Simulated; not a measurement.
# Ta_Si in Si3N4 (P6_3/m), charge +1, part 2 of 2

Aim: the structure, spin and electronic states of Ta_Si in Si3N4 (P6_3/m) with charge +1. The model is a cell of 126 host atoms with 1 Si taken out and 1 Ta put in.

Plane-wave PAW DFT, PBEsol; relaxation and single points of a defect supercell at fixed charge in a uniform background.

So far: The structure; Geometry, PBEsol.

## Step 3: Single point

Level of this step: plane-wave PAW DFT, PBEsol; single point of a charged defect supercell on the structure relaxed with PBEsol; PAW set soft_1.

The relaxed structure is kept and the sampling changed to a 2×2×2 shifted mesh. This run also reports how far each state near the gap is spread.

The sampling is now a 2×2×2 shifted mesh.

qp1.point/input.yaml reads:

```yaml
crystal:
  checkpoint: "../qp1.relax.run"
  host: checkpoint
total_charge: 1
basis:
  ecutwfc: 420
  xc_grid: 2
hamiltonian:
  xc: pbesol
  pseudopotentials: { kind: paw, paw: { folder: soft_1 }, xc_functional: pbe }
kpoints:
  mp_grid: { grid: [2, 2, 2], shift: [0.5, 0.5, 0.5] }
scf:
  occupations: { method: fermi_dirac, width: 0.01 }
  max_iter: 60
output:
  forces: true
  eigenvalues: true
  charged_corrections:
    epsilon: [4.29, 4.29, 4.37]
    static_epsilon: [8.29, 8.29, 8.25]
    defect_position: [0.352834, 0.473222, 0.583333]
  eigenstates: { localisation: true }
  populations: true
  band_densities: [{ bands: [v1, v1] }, { bands: [c1, c1] }]
  write_density: true
  write_potential: true
  volumetric_format: npy
  elf: true
checkpoint:
  read: "../qp1.relax.run"
  write: "../qp1.point.run"
  compress: false
  write_wavefunctions: false
  write_every: 100000
```

Started as:

```bash
$ dft run input.yaml --threads 4 --pin off --max-ram 15073MiB --backend cpu --events-out ev --progress --plain --runs-dir out
```

Numbers of over 12 decimals in the logs are rounded to 6 here.

The program printed:

```text
[...]
crystal.checkpoint: the structure is that of <dir>, a `relax` run, at its step 6: its result, under pbesol at a charge of 1 e; 126 atoms read, 0 with a starting moment; crystal.structure_sha256 for this input is
[...]
Crystal: 126 atoms, lattice volume = 1318.628 Å³
Basis set: ecut = 420 eV, 25805 PW (Γ), exchange–correlation on 180×180×120 points (8 copies of the dense FFT grid, shifted against one another)
Bands: 418, of which v1, the nominal top of the filled ones, is band 292 counted from 1 (291 counted from 0)
Symmetry: 1 space group operations
[...]
k-points: 4 of 8 (time reversal used)
[...]
Stability of the state it starts from, as read at its close in the unpolarized treatment: not read negative (Ritz values of 1 − χ₀K, real part plus size of imaginary part, from 1.1 to 1.6, by its mixing steps under no symmetry)
[...]
iter 1 solved again at ethr=5.08e-8 eV; its pass at ethr=3.10e-3 eV (dr2=2.97e-4 eV) is discarded
[...]
SCF iter   4: F=-70158.127791 eV  HF=-70158.127791 eV  |F-HF|=2.30e-8  |Δ(HF+E_count)|=   4.23e-8  Δρ=1.19e-6  dr2=3.01e-8  ethr=1.71e-11  ⟨swp⟩=15.0  Hψ=11621  notcnv=0
SCF 1 converged in 4 iterations: F = -70158.127791 eV  dr2 = 3.01e-8
[...]
SCF converged after 4 iterations
Free energy (F): -70158.127791 eV
[...]
Internal energy: -70158.127791 eV  (E = F + TS)
E sigma→0 (E₀):  -70158.127791 eV
Fermi energy:    9.490123 eV
[...]
--- Forces (eV/Å), atoms counted from 1 ---
  atom   1  Si     0.00006376     0.00056186    -0.00014042
  atom   2  Si     0.00214005    -0.00010563     0.00252613
  [... 41 atoms left out ...]
  atom  44  Ta     0.00492057    -0.00500424     0.00248742
  [... 11 atoms left out ...]
  atom  56  Si     0.00188136    -0.00057118    -0.00172078
  [... 5 atoms left out ...]
  atom  62  N     -0.00231775     0.00281940    -0.00149050
  [... 4 atoms left out ...]
  atom  67  N     -0.00032834     0.00453343    -0.00444840
  [... 3 atoms left out ...]
  atom  71  N     -0.00381826     0.00146213    -0.00020426
  [... 11 atoms left out ...]
  atom  83  N     -0.00193049    -0.00033727     0.00175755
  [... 2 atoms left out ...]
  atom  86  Si     0.00153103    -0.00008212    -0.00217391
  [... 4 atoms left out ...]
  atom  91  Si    -0.00279230     0.00039568     0.00125315
  [... 21 atoms left out ...]
  atom 113  N      0.00090320     0.00029647    -0.00285485
  [... 13 atoms left out ...]
  max |Σ_I F_I| component: 3.52e-5 eV/Å
[...]
F Makov-Payne    = n/a  (the rows are of the electrons' constant alone; dft place-levels tells what screens the charge)
[...]
--- Band table (eV) ---
[...]
[... further k-points left out ...]
--- Löwdin populations: 126 sites ---
  site symbol       q [e]
     0     Si      2.6379
     1     Si      2.6587
  [... 41 atoms left out ...]
    43     Ta     11.6371
  [... 11 atoms left out ...]
    55     Si      2.6522
  [... 5 atoms left out ...]
    61      N      5.8053
  [... 4 atoms left out ...]
    66      N      5.7788
  [... 3 atoms left out ...]
    70      N      5.7888
  [... 11 atoms left out ...]
    82      N      5.8897
  [... 2 atoms left out ...]
    85     Si      2.6587
  [... 4 atoms left out ...]
    90     Si      2.6477
  [... 21 atoms left out ...]
   112      N      5.7888
  [... 13 atoms left out ...]
  spilling = 0.013730 (of n_electrons = 584.000000)
--- Band densities, each state counted as filled ---
  window                                       electrons  max residual (eV)  cut levels
  bands: [v1, v1]                               2.000000             2.3e-9           0
  bands: [c1, c1]                               2.000000             7.9e-5           0
```

Wall time 3.5 min (4 threads of Arm Neoverse V1, shared host); peak memory 8.9 GiB.

The column dr2 measures how far the density is from self-consistency, as an energy; F and HF (Harris–Foulkes) agree once it is small.

Under PBEsol at a 2×2×2 shifted mesh the largest force component on this structure is 0.01 eV/Å.

States next to the filling edge at the first k-point, on the run's own zero (eigenstates.tsv). The participation number counts the atoms that a state is spread over, of 126; bands count from 0.

| spin | band | energy (eV) | occupation | participation | largest share on | share |
| --- | --- | --- | --- | --- | --- | --- |
| both | 286 | 7.746 | 2.00 | 19.9 | N22 | 0.10 |
| both | 287 | 7.811 | 2.00 | 58.6 | N36 | 0.03 |
| both | 288 | 7.860 | 2.00 | 31.3 | N23 | 0.07 |
| both | 289 | 7.971 | 2.00 | 27.9 | N19 | 0.07 |
| both | 290 | 7.996 | 2.00 | 72.3 | N21 | 0.02 |
| both | 291 | 8.062 | 2.00 | 43.9 | N63 | 0.05 |
| both | 292 | 10.830 | 0.00 | 3.8 | Ta44 | 0.50 |
| both | 293 | 11.345 | 0.00 | 4.3 | Ta44 | 0.45 |
| both | 294 | 11.868 | 0.00 | 7.6 | Ta44 | 0.32 |
| both | 295 | 12.349 | 0.00 | 7.2 | Ta44 | 0.34 |
| both | 296 | 12.683 | 0.00 | 17.0 | Ta44 | 0.21 |

Under PBEsol at the first k-point of a 2×2×2 shifted mesh, the highest filled state is spread over 44 of 126 atoms, and the lowest empty one, 2.77 eV above it, is spread over 4 of 126 atoms.

Valence electrons by atom (Löwdin), nearest atoms first, with the excess over far atoms of the same element, which can also hold differences between inequivalent host sites (the log counts sites from 0):

| atom | distance from the centre (Å) | electrons | excess |
| --- | --- | --- | --- |
| Ta44 | 0.11 | 11.637 | - |
| N67 | 1.81 | 5.779 | -0.123 |
| N62 | 1.92 | 5.805 | -0.096 |
| N113 | 1.95 | 5.789 | -0.113 |
| N71 | 1.95 | 5.789 | -0.113 |
| N83 | 2.95 | 5.890 | -0.012 |
| Si86 | 2.97 | 2.659 | 0.021 |
| Si2 | 2.97 | 2.659 | 0.021 |

Smooth density of the highest filled band in the ab plane at fractional z = 0.583, through the centre, with atoms of Si and Ta and N within 0.45 Å of it.

Ten steps, logarithmic in the rise over the least value, from '0' (0.00 × 1e-2 Å⁻³) to '9' (2.72 × 1e-2 Å⁻³), each cell a mean:
```
0000000001122110000111368731111100000
0000000000011100012211233112100100000
0110000001100000001111100011100012331
0111100245311000110000110000000157642
0122102587642001101224420000000267521
1110013568741000025757520000013675200
4421111355310000146634200000024542112
9731101221000000122100001110011100147
8421101000000000000000011100000011268
1121001000000000000000000000011221223
0111000001100000000000000000001111100
0000001343210111000122100000000000121
0000012552000110001344320001101224541
0000003542100110001235410000024767631
0000013321001110000122100000135743210
1100000000124420000000000000123200001
1000000111245310000100000000000000001
0000011111122001000000000000000000000
0000001000100011000012321000000000110
0000000001110000001357531101110024420
1000012234420000001477421012100256542
0000136666310000025773101121001236752
0001357543101110135642113542100034320
0001233100122210011100159962100010000
```
Columns run along a (13.2 Å), rows up along b (13.2 Å). Atoms in or near the plane, at fractional coordinates: Si at (0.02, 0.81), Ta at (0.36, 0.48), Si at (0.69, 0.14), Si at (0.19, 0.20), Si at (0.53, 0.88), Si at (0.86, 0.55), Si at (0.12, 0.65), Si at (0.46, 0.31), Si at (0.79, 0.98), N at (0.00, 0.67), N at (0.33, 0.32), N at (0.67, 0.00), N at (0.21, 0.46), N at (0.55, 0.12) and more.

Smooth density of the lowest empty band in the ab plane at fractional z = 0.583, through the centre, with atoms of Si and Ta and N within 0.45 Å of it.

Ten steps, logarithmic in the rise over the least value, from '0' (0.00 × 1e-1 Å⁻³) to '9' (7.30 × 1e-1 Å⁻³), each cell a mean:
```
0000000000000000000000000000000000000
0000000000000000000000000000000000000
0000000000000000000000000000000000000
0000000000000000000011100000000000000
0000000000000000000011000000000000000
0000000000000000000110000000000000000
0000000000000000001220000000000000000
0000000000000000000111000000000000000
0000000000000001233332100000000000000
0000000000000014666432000000000000000
0000001222013258976421000000000000000
0000013453046679853100000000000000000
0000113552157555200000000000000000000
0000014643799565310000000000000000000
0000134315785232000000000000000000000
0000111013321222000000000000000000000
0000000001343443100000000000000000000
0000000023312332000000000000000000000
0000000012101110000000000000000000000
0000000000000000000000000000000000000
0000000000000000000000000000000000000
0000000000000000000000000000000000000
0000000000000000000000000000000000000
0000000000000000000000000000000000000
```
Columns run along a (13.2 Å), rows up along b (13.2 Å). Atoms in or near the plane, at fractional coordinates: Si at (0.02, 0.81), Ta at (0.36, 0.48), Si at (0.69, 0.14), Si at (0.19, 0.20), Si at (0.53, 0.88), Si at (0.86, 0.55), Si at (0.12, 0.65), Si at (0.46, 0.31), Si at (0.79, 0.98), N at (0.00, 0.67), N at (0.33, 0.32), N at (0.67, 0.00), N at (0.21, 0.46), N at (0.55, 0.12) and more.

Electrostatic potential energy in the ab plane at fractional z = 0.583, through the centre, with atoms of Si and Ta and N within 0.45 Å of it. With pseudopotentials it is smooth inside the atoms' cores, unlike the true potential.

Ten even steps from '0' (-41 eV) to '9' (14 eV), each cell a mean:
```
9999999999999999999887621363463589999
9999999999999999986433678863346899999
8767899999999999853553789987889999999
3325899997688999732336899999999976686
6536899730179999866544799999998500353
3468998401699999996101799999997313752
4578766668999999995237999999999889876
0264332689999999998889999999999999962
2543644799999999999999999999999988741
8743358999999988889999999999997533577
9887899999998655678999999999873463589
9999999766873000479986578999852335899
9999985103620002689720179999875544699
9999973136620136898412699999998300599
9999998898765678876678999999997225899
9999999999851156332489999999999889999
9999999888500353553689999999999999999
9999986445656752346899999999999999999
9999843534899887789999999877889999999
9998624447999999999976785333689998668
9998644556999999997301543643799961038
9999884104999999985115743357999721379
9999972137999999998789875468876667999
9999997789999999999999851036433379999
```
Columns run along a (13.2 Å; values clipped at the 3rd and 97th percentile), rows up along b (13.2 Å). Atoms in or near the plane, at fractional coordinates: Si at (0.02, 0.81), Ta at (0.36, 0.48), Si at (0.69, 0.14), Si at (0.19, 0.20), Si at (0.53, 0.88), Si at (0.86, 0.55), Si at (0.12, 0.65), Si at (0.46, 0.31), Si at (0.79, 0.98), N at (0.00, 0.67), N at (0.33, 0.32), N at (0.67, 0.00), N at (0.21, 0.46), N at (0.55, 0.12) and more.

## Step 4: Results

```json
{"charge": "+1", "total moment": "none, the run has no spin polarisation", "energy gained in the first finished relaxation of this state as set up": "7.66 eV, from the randomly displaced start", "largest displacement from the ideal sites": "0.21 Å", "neighbours of Ta44": "N 1.90, N 1.90, N 1.91, N 1.92, N 2.84, Si 2.97, Si 2.97, Si 3.02 Å", "correction by place-levels, image charge and alignment (PBEsol)": "0.38 eV", "move of Ta44 off its site": "0.12 Å", "highest filled state at the first k-point": "spread over 44 of 126 atoms", "lowest empty state at the first k-point": "2.77 eV above it, spread over 4 of 126 atoms"}
```

In words: At charge +1 the cell relaxes by 7.66 eV from its start (a figure that depends in part on that start) in its first finished relaxation; after the last one (PBEsol) atoms stand up to 0.21 Å from the ideal sites; at the first k-point the highest filled state is spread over 44 of 126 atoms and the lowest empty one lies 2.77 eV above it. place-levels (PBEsol) holds charge +1 at 0 μB, and puts (+1/0) at 2.40 eV above the valence top, with a gap of 4.19 eV. The energy fell by 7.663 eV from the randomly displaced start; against the sites as typed, N113 ends farthest off, by 0.21 Å, once the mean shift is taken out. Against a neutral run at the same places, place-levels reads the difference in charge as narrow (1.13 Å where it is widest against the cell, wide from 1.51 Å); the carrier so read can be that of either run. What this leaves open: the images are only 8.7 Å apart; PBEsol makes the gap too small and tends to spread out bound carriers; spin–orbit coupling, which can matter with heavy atoms, is left out.

[Logs are printed without paths, hosts, clocks, repeated set-up lines and the standing remarks that a program may print on its own settings, such as how far it seeks lower states.]

[Hosts, paths, dates, database ids (printed as entryN), source tags and the programs' standing remarks are cut or masked in the printed files.]

[A defect's name tells the site on which it was built; relaxed atoms can leave that site.]

[For some hosts the program warned that the k-mesh of the response run may be too coarse for force constants and the static dielectric constant; such warnings are not shown here.]
